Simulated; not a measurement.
# The substitutional impurity Si_Hf in HfO2 (P2_1/c) at charge −1, part 2 of 2

Aim: the structure, spin and electronic states of Si_Hf in HfO2 (P2_1/c) with charge −1. The model is a cell of 96 host atoms with 1 Hf taken out and 1 Si put in.

Plane-wave PAW DFT, r2SCAN; relaxation and single points of a defect supercell at fixed charge in a uniform background.

So far. Step 2 (Relaxing the atoms, r2SCAN): Among the atoms that came to bonding distance: O84–Si88 1.70 Å (from 2.14).

**3. Single point**

Level of this step: plane-wave PAW DFT, r2SCAN; single point of a charged defect supercell on the structure relaxed with r2SCAN; PAW set soft_1.

Defect states can disperse in a cell of this size, so the energy is taken again at a 2×2×2 shifted mesh, on the relaxed structure. This run also reports how far each state near the gap is spread, and the spin density at the nuclei.

The sampling is now a 2×2×2 shifted mesh.

qm1_M1.point/input.yaml

```yaml
crystal:
  checkpoint: "../qm1_M1.relax.run"
  host: checkpoint
total_charge: -1
basis:
  ecutwfc: 500
  xc_grid: 2
hamiltonian:
  xc: r2scan
  pseudopotentials: { kind: paw, paw: { folder: soft_1 } }
kpoints:
  mp_grid: { grid: [2, 2, 2], shift: [0.5, 0.5, 0.5] }
magnetization:
  spin_polarized: true
  initial_magnetization: 1
  spin_locking: { lock_magnetization: hard }
scf:
  occupations: { method: fermi_dirac, width: 0.01 }
  max_iter: 80
output:
  forces: true
  eigenvalues: true
  charged_corrections:
    epsilon: [[5.04, 0.0, 0.14], [0.0, 5.07, 0.0], [0.14, 0.0, 4.75]]
    static_epsilon: [[20.65, 0.0, 1.35], [0.0, 18.84, 0.0], [1.35, 0.0, 15.26]]
    defect_position: [0.638089, 0.520914, 0.604131]
  eigenstates: { localisation: true }
  populations: true
  efg: {}
  band_densities: [{ bands: [v1, v1] }, { bands: [c1, c1] }]
  write_density: true
  write_potential: true
  volumetric_format: npy
  elf: true
checkpoint:
  read: "../qm1_M1.relax.run"
  write: "../qm1_M1.point.run"
  compress: false
  write_wavefunctions: false
  write_every: 100000
```

Started as:

```bash
$ dft run input.yaml --threads 5 --pin off --max-ram 37683MiB --backend cuda --events-out ev --progress --plain --runs-dir out
```

Numbers of over 12 decimals in the logs are rounded to 6 here.

Output:

```text
[...]
crystal.checkpoint: the structure is that of <dir>, a `relax` run, at its step 9: its result, under r2scan at a charge of -1 e; 96 atoms read, 0 with a starting moment; crystal.structure_sha256 for this input is
Hf: output.efg is read without spin–orbit coupling, which moves field gradients at and beside such atoms by some per cent and up to a factor of two; PAW files take it under magnetization.noncollinear and magnetization.spin_orbit
[...]
concurrent solve slots: 4 of 5 are kept, ahead of what memory takes: no pass of the eigensolver takes more rounds on 4
[...]
GPU FFT provider: cuFFT
GPU libraries: cuBLAS 13.8.2, cuFFT 12.4.0, cuSOLVER 12.3.4
Crystal: 96 atoms, lattice volume = 1107.655 Å³
Basis set: ecut = 500 eV, 28081 PW (Γ), exchange–correlation on 150×160×160 points (8 copies of the dense FFT grid, shifted against one another)
Bands: 718, of which v1, the nominal top of the filled ones, is band 598 counted from 1 (597 counted from 0)
Symmetry: 1 space group operations
[...]
k-points: 4 of 8 (time reversal used)
[...]
Stability of the state it starts from, as read at its close in the collinear treatment: not read, because the mixer in use, unlike msr1, does not test its closes by its own steps (another_mixer); its run was given moments
Starting moments: Σ|m| = 1 μB on 96 of 96 sites; this step starts from the density that it was given
[...]
GPU buffer pool allocated for 480000 grid points (all kernels)
[...]
SCF iter   5: F=-524953.372889 eV  HF=-524953.372889 eV  |F-HF|=3.73e-9  |Δ(HF+E_count)|=   2.48e-8  Δρ=1.04e-6 (↑1.04e-6 ↓1.04e-6)  dr2=2.95e-8  dr2_τ=5.17e-10  dr2_m=3.15e-10  M=1.000 μB ∫|m|=1.073 μB  ethr=8.37e-12  ⟨swp⟩=9.5  Hψ=42706  notcnv=0
SCF 1 converged in 5 iterations: F = -524953.372889 eV  dr2 = 2.95e-8
[...]
some or all of what a close reads of its open shells is tried by no SCF: some or all of their fillings by name were not asked, since the model of its bands would take too long in so large a cell. [...]
this state was not tested for a lower state beside it, because the mixer in use, unlike msr1, does not test its closes by its own steps (another_mixer; see scf.mixing.algorithm and scf.lower_state_search)
SCF converged after 5 iterations
Magnetization: 1.0000 μB (598.0000 up, 597.0000 down)
Absolute magnetization: 1.0757 μB (∫|ρ↑−ρ↓|, with the PAW one-centre terms)
[...]
Per-site moments (μB) at R_I (Å): [(0.000327858, 0.838836), (0.000654922, 0.837014), (1.7183426389248705e-5, 0.838175), [... 93 left out ...]
Free energy (F): -524953.372889 eV
[...]
Internal energy: -524953.372889 eV  (E = F + TS)
E sigma→0 (E₀):  -524953.372889 eV
Fermi energy:    15.935436 (↑ 15.986669, ↓ 14.628920) eV
[...]
--- Forces (eV/Å), atoms counted from 1 ---
  atom   1  Hf     0.00131048    -0.00327093    -0.00236166
  atom   2  Hf    -0.00188757     0.00172912    -0.00573490
  [... 19 atoms left out ...]
  atom  22  O      0.00827704    -0.00380221     0.00113177
  [... 30 atoms left out ...]
  atom  53  O      0.00327773    -0.00484142    -0.00251101
  [... 9 atoms left out ...]
  atom  63  Hf    -0.00052205     0.00056269     0.00536052
  [... 4 atoms left out ...]
  atom  68  O     -0.00467700     0.00031727     0.00376180
  [... 15 atoms left out ...]
  atom  84  O     -0.00251925     0.00258918    -0.00320437
  [... 2 atoms left out ...]
  atom  87  Hf    -0.00258810    -0.00147260     0.00262963
  atom  88  Si     0.00859392     0.00694291     0.00014604
  [... 1 atom left out ...]
  atom  90  O      0.00089805    -0.00017174    -0.00213534
  atom  91  O     -0.00071076    -0.00367354     0.00305521
  [... 1 atom left out ...]
  atom  93  O     -0.00398525    -0.00157671    -0.00066678
  [... 3 atoms left out ...]
  max |Σ_I F_I| component: 9.70e-4 eV/Å
--- PAW observables at the nuclei: V_zz in 10²¹ V/m², potentials from the cell's mean, atoms counted from 1 ---
  [... 42 lines on atoms farther from the defect left out ...]
  atom  22  O  V_zz =    +4.918479   η = 0.6029   by run symmetry: allowed
            electrostatic potential = -629.588374 V   contact ρ = 2154.234436 e/Å³   contact ρ_s (e/Å³): all electrons +0.554688, valence +0.624958
  [... 60 lines on atoms farther from the defect left out ...]
  atom  53  O  V_zz =    +1.470495   η = 0.2733   by run symmetry: allowed
[...]
atom  63  Hf V_zz =    -8.855738   η = 0.7342   by run symmetry: allowed
[...]
atom  68  O  V_zz =    -1.606207   η = 0.4061   by run symmetry: allowed
[...]
atom  84  O  V_zz =    -4.235623   η = 0.7923   by run symmetry: allowed
[...]
atom  87  Hf V_zz =    -8.784143   η = 0.5789   by run symmetry: allowed
[...]
atom  88  Si V_zz =    -4.026192   η = 0.5004   by run symmetry: allowed
[...]
atom  90  O  V_zz =    -3.635499   η = 0.2063   by run symmetry: allowed
[...]
atom  91  O  V_zz =    -1.573179   η = 0.3785   by run symmetry: allowed
[...]
atom  93  O  V_zz =    +5.469359   η = 0.5458   by run symmetry: allowed
[...]
F Makov-Payne    = n/a  (the rows are of the electrons' constant alone; dft place-levels tells what screens the charge)
[...]
--- Band table (eV; the first three rows and the last of 8) ---
[...]
[... further k-points left out ...]
--- Löwdin populations: 96 sites ---
  site symbol       q [e]    m [muB]
     0     Hf     24.5095     0.0010
     1     Hf     24.5142     0.0086
  [... 19 atoms left out ...]
    21      O      6.7267     0.0409
  [... 30 atoms left out ...]
    52      O      6.6923     0.0116
  [... 9 atoms left out ...]
    62     Hf     24.4867     0.0033
  [... 4 atoms left out ...]
    67      O      6.6933     0.0214
  [... 15 atoms left out ...]
    83      O      6.7266     0.0337
  [... 2 atoms left out ...]
    86     Hf     24.4948     0.0014
    87     Si      2.7315     0.7098
  [... 1 atom left out ...]
    89      O      6.6985     0.0115
    90      O      6.7106     0.0139
  [... 1 atom left out ...]
    92      O      6.7346     0.0393
  [... 3 atoms left out ...]
  spilling = 0.002845 (of n_electrons = 1195.000000)
--- Band densities, each state counted as filled ---
  window                                       electrons  max residual (eV)  cut levels
  bands: [v1, v1]                    1.000000 + 1.000000             1.4e-4           0
  bands: [c1, c1]                    1.000000 + 1.000000             1.2e-4           0
```

The job ended after 46 s (1 × NVIDIA H100 80GB HBM3 with 5 threads of AMD EPYC 7R13 (Zen 3), shared host; peak memory 5.2 GiB; 3.1 min of CPU time).

Reading the cycles: dr2 is the Hartree energy of the density residual (eV), the measure of convergence; HF is the Harris–Foulkes estimate of the energy, which meets the free energy F at convergence.

Under r2SCAN at a 2×2×2 shifted mesh the largest force component on this structure is 0.01 eV/Å.

States next to the filling edge at the first k-point, on the run's own zero (eigenstates.tsv). The participation number counts the atoms that a state is spread over, of 96; bands count from 0.

```tsv
spin	band	energy (eV)	occupation	participation	largest share on	share
down	591	11.944	1.00	34.6	O91	0.10
down	592	11.976	1.00	41.5	O21	0.06
down	593	12.028	1.00	23.6	O71	0.12
down	594	12.111	1.00	19.2	O90	0.14
down	595	12.142	1.00	27.1	O90	0.09
down	596	12.275	1.00	21.4	O71	0.08
down	597	17.027	0.00	18.5	Si88	0.20
down	598	17.148	0.00	58.2	Hf4	0.03
down	599	17.252	0.00	57.9	Hf1	0.04
down	600	17.296	0.00	41.9	Hf2	0.08
down	601	17.432	0.00	53.7	Hf15	0.04
up	592	11.968	1.00	45.6	O21	0.05
up	593	12.006	1.00	27.6	O71	0.11
up	594	12.078	1.00	13.9	O90	0.21
up	595	12.131	1.00	22.4	O47	0.08
up	596	12.270	1.00	21.0	O71	0.08
up	597	14.896	1.00	4.0	Si88	0.48
up	598	17.137	0.00	54.0	Hf52	0.04
up	599	17.198	0.00	55.4	Hf2	0.04
up	600	17.264	0.00	59.7	Hf2	0.04
up	601	17.425	0.00	52.4	Hf2	0.04
up	602	17.447	0.00	47.0	Hf39	0.06
```

Under r2SCAN at the first k-point of a 2×2×2 shifted mesh, the highest filled state is spin up, spread over 4 of 96 atoms, and the lowest empty one, 2.13 eV above it, is spin down, spread over 18 of 96 atoms.

Löwdin populations of the atoms near the centre, and their excess over far atoms of the same element, which can also hold differences between inequivalent host sites (the log counts sites from 0):

```tsv
atom	distance from the centre (Å)	electrons	excess
Si88	0.60	2.732	-
O93	1.99	6.735	0.026
O22	2.04	6.727	0.018
O84	2.06	6.727	0.018
O68	2.30	6.693	-0.015
O91	2.37	6.711	0.002
O53	2.37	6.692	-0.016
O90	2.46	6.698	-0.010
```

The largest moments in the atoms' spheres: Si88 0.14, O22 0.04, O93 0.04, O84 0.04, O68 0.03, O91 0.02 μB.

Isotropic hyperfine couplings from the contact spin densities (Fermi contact term with core polarisation, no dipolar part), the largest:

```tsv
atom	isotope	distance from the centre (Å)	contact spin density (e/Å³)	A (MHz)
Si88	29Si	0.60	13.3	-1756.5
O93	17O	1.99	0.737	-66.2
O68	17O	2.30	0.573	-51.4
O22	17O	2.04	0.555	-49.8
O53	17O	2.37	0.381	-34.2
O84	17O	2.06	0.371	-33.3
O91	17O	2.37	0.319	-28.7
O90	17O	2.46	0.206	-18.5
Hf39	177Hf	3.95	0.486	13.1
Hf2	177Hf	3.41	0.294	7.9
```

Spin density in the ab plane at fractional z = 0.604, through the centre, with atoms of Hf and O and Si within 0.45 Å of it.

Ten even steps from '_' (0.00 e/Å³) to '@' (0.34 e/Å³), each cell a mean:
```
__________________________________________________________
__________________________________________________________
__________________________________________________________
__________________________________________________________
__________________________________________________________
__________________________________________________________
__________________________________________________________
__________________________________________________________
______________________________________..__________________
____________________________________--==::________________
__________________________________..**%%==..______________
__________________________________--%%@@++..______________
____________________________..____--****--..______________
__________________________..--____..::..__________________
____________________________..____________________________
__________________________________________________________
__________________________________________________________
__________________________________________________________
__________________________________________________________
__________________________________________________________
__________________________________________________________
__________________________________________________________
__________________________________________________________
__________________________________________________________
```
Columns run along a (10.2 Å), rows up along b (10.4 Å). Atoms in or near the plane, at fractional coordinates: Hf at (0.13, 0.02), O at (0.46, 0.43), Hf at (0.36, 0.77), Hf at (0.14, 0.52), O at (0.46, 0.92), Hf at (0.86, 0.28), Hf at (0.64, 0.02), O at (0.97, 0.42), Hf at (0.86, 0.76), Si at (0.58, 0.54), O at (0.96, 0.91).

Valence density in the ab plane at fractional z = 0.604, through the centre, with atoms of Hf and O and Si within 0.45 Å of it. It is the smooth field of the valence electrons, not physical close to the nuclei.

Ten steps, logarithmic in the rise over the least value, from '0' (0 e/Å³) to '9' (46 e/Å³), each cell a mean:
```
22366410000023322466310000123
42111100000135531111100000245
31000000000134421000000001244
10000000122222210000000122222
00000000256521000000001355310
00000000367630000000001477410
11000000134311111000001355311
22100000111101222100000111101
22110000110001222100000000001
11234210000000111100000000000
01488631000000010011000000000
11599730000011110011000000001
32356420000134321110000000123
42111100000245531000000000245
32000000000134320000000001244
10000000112211100000000133222
00000000246521000000001466410
00000000257631000000001476410
11000000134321111000001243211
22100000111101222100000111001
22110001110000121100001100001
11234210100000011243211100000
01588620000000002688510000000
12699730000000113799620000001
```
Columns run along a (10.2 Å), rows up along b (10.4 Å). Atoms in or near the plane, at fractional coordinates: Hf at (0.13, 0.02), O at (0.46, 0.43), Hf at (0.36, 0.77), Hf at (0.14, 0.52), O at (0.46, 0.92), Hf at (0.86, 0.28), Hf at (0.64, 0.02), O at (0.97, 0.42), Hf at (0.86, 0.76), Si at (0.58, 0.54), O at (0.96, 0.91).

ELF in the ab plane at fractional z = 0.604, through the centre, with atoms of Hf and O and Si within 0.45 Å of it. It is the smooth field of the valence electrons, not physical close to the nuclei.

Values, 13 rows by 16 columns, each cell a mean:
```
0.63 0.40 0.56 0.24 0.05 0.11 0.66 0.75 0.65 0.38 0.56 0.27 0.05 0.11 0.66 0.76
0.74 0.21 0.04 0.09 0.10 0.15 0.46 0.74 0.74 0.20 0.04 0.09 0.10 0.12 0.48 0.75
0.16 0.04 0.02 0.05 0.29 0.75 0.60 0.21 0.17 0.04 0.02 0.05 0.28 0.72 0.56 0.21
0.63 0.50 0.09 0.05 0.20 0.55 0.46 0.28 0.60 0.43 0.07 0.03 0.24 0.63 0.51 0.28
0.74 0.47 0.13 0.12 0.36 0.28 0.08 0.50 0.77 0.62 0.24 0.11 0.22 0.20 0.07 0.46
0.17 0.53 0.76 0.43 0.18 0.19 0.05 0.18 0.36 0.41 0.77 0.55 0.11 0.12 0.04 0.10
0.42 0.62 0.82 0.52 0.04 0.08 0.52 0.71 0.65 0.53 0.94 0.65 0.05 0.06 0.43 0.67
0.77 0.26 0.18 0.09 0.08 0.12 0.69 0.71 0.75 0.36 0.28 0.09 0.06 0.09 0.63 0.72
0.47 0.11 0.03 0.07 0.13 0.39 0.37 0.45 0.37 0.06 0.02 0.06 0.17 0.48 0.40 0.50
0.28 0.19 0.03 0.03 0.29 0.78 0.70 0.18 0.35 0.24 0.04 0.03 0.33 0.79 0.67 0.15
0.78 0.60 0.11 0.11 0.22 0.28 0.20 0.46 0.79 0.63 0.12 0.10 0.22 0.25 0.15 0.48
0.47 0.35 0.40 0.19 0.37 0.34 0.06 0.29 0.47 0.33 0.40 0.20 0.38 0.37 0.07 0.30
0.17 0.73 0.84 0.54 0.08 0.08 0.14 0.29 0.16 0.69 0.85 0.59 0.09 0.09 0.13 0.28
```
Columns run along a (10.2 Å), rows up along b (10.4 Å). Atoms in or near the plane, at fractional coordinates: Hf at (0.13, 0.02), O at (0.46, 0.43), Hf at (0.36, 0.77), Hf at (0.14, 0.52), O at (0.46, 0.92), Hf at (0.86, 0.28), Hf at (0.64, 0.02), O at (0.97, 0.42), Hf at (0.86, 0.76), Si at (0.58, 0.54), O at (0.96, 0.91).

From the caveats of place-levels on the r2SCAN run of this state at a 2×2×2 shifted mesh, each cut to its opening words:

- charge −1 (1 μB): the far atoms show a dipole or second moment of the defect's charge, for which the correction takes or leaves out 0.074 eV: further moments aren't read, and [...]
- charge −1 (1 μB): its displacements don't fall off away from the defect: farther atoms stand 0.023 Å off the host's places
- charge −1 (1 μB): flagged: stability check not made

**4. Summary of results**

```json
{
 "charge": "−1",
 "total moment": "1.00 μB, locked in the input",
 "energy gained in the first finished relaxation of this state as set up": "4.42 eV, from the randomly displaced start",
 "largest displacement from the ideal sites": "0.61 Å",
 "neighbours of Si88": "O 1.67, O 1.67, O 1.70, O 2.66, O 2.71, O 2.73 Å",
 "correction by place-levels, image charge and alignment (r2SCAN)": "0.35 eV",
 "move of Si88 off its site": "0.61 Å",
 "highest filled state at the first k-point": "spin up, spread over 4 of 96 atoms",
 "lowest empty state at the first k-point": "2.13 eV above it, spin down, spread over 18 of 96 atoms",
 "largest contact hyperfine coupling": "-1756 MHz (29Si, Si88)"
}
```

At charge −1 the cell relaxes by 4.42 eV from its start (a figure that depends in part on that start) in its first finished relaxation; after the last one (r2SCAN) atoms stand up to 0.61 Å from the ideal sites; at the first k-point the highest filled state is spread over 4 of 96 atoms and the lowest empty one lies 2.13 eV above it. place-levels (r2SCAN) holds charge −1 at 1 μB, and puts (0/−1) at 3.95 eV above the valence top, with a gap of 4.60 eV. The energy fell by 4.424 eV from the randomly displaced start; against the sites as typed, Si88 ends farthest off, by 0.61 Å, once the mean shift is taken out. Si88 ends 0.60 Å from where it was put, so the defect's name tells the start alone. Against a neutral run at the same places, place-levels reads the difference in charge as narrow (0.80 Å where it is widest against the cell, wide from 1.75 Å); the carrier so read can be that of either run. Limits: r2SCAN makes the gap too small and tends to spread out bound carriers; spin–orbit coupling, which can matter with heavy atoms, is left out.

[Logs are printed without paths, hosts, clocks, repeated set-up lines and the standing remarks that a program may print on its own settings, such as how far it seeks lower states.]

[Hosts, paths, dates, database ids (printed as entryN), source tags and the programs' standing remarks are cut or masked in the printed files.]

[A defect's name tells the site on which it was built; relaxed atoms can leave that site.]

[For some hosts the program warned that the k-mesh of the response run may be too coarse for force constants and the static dielectric constant; such warnings are not shown here.]
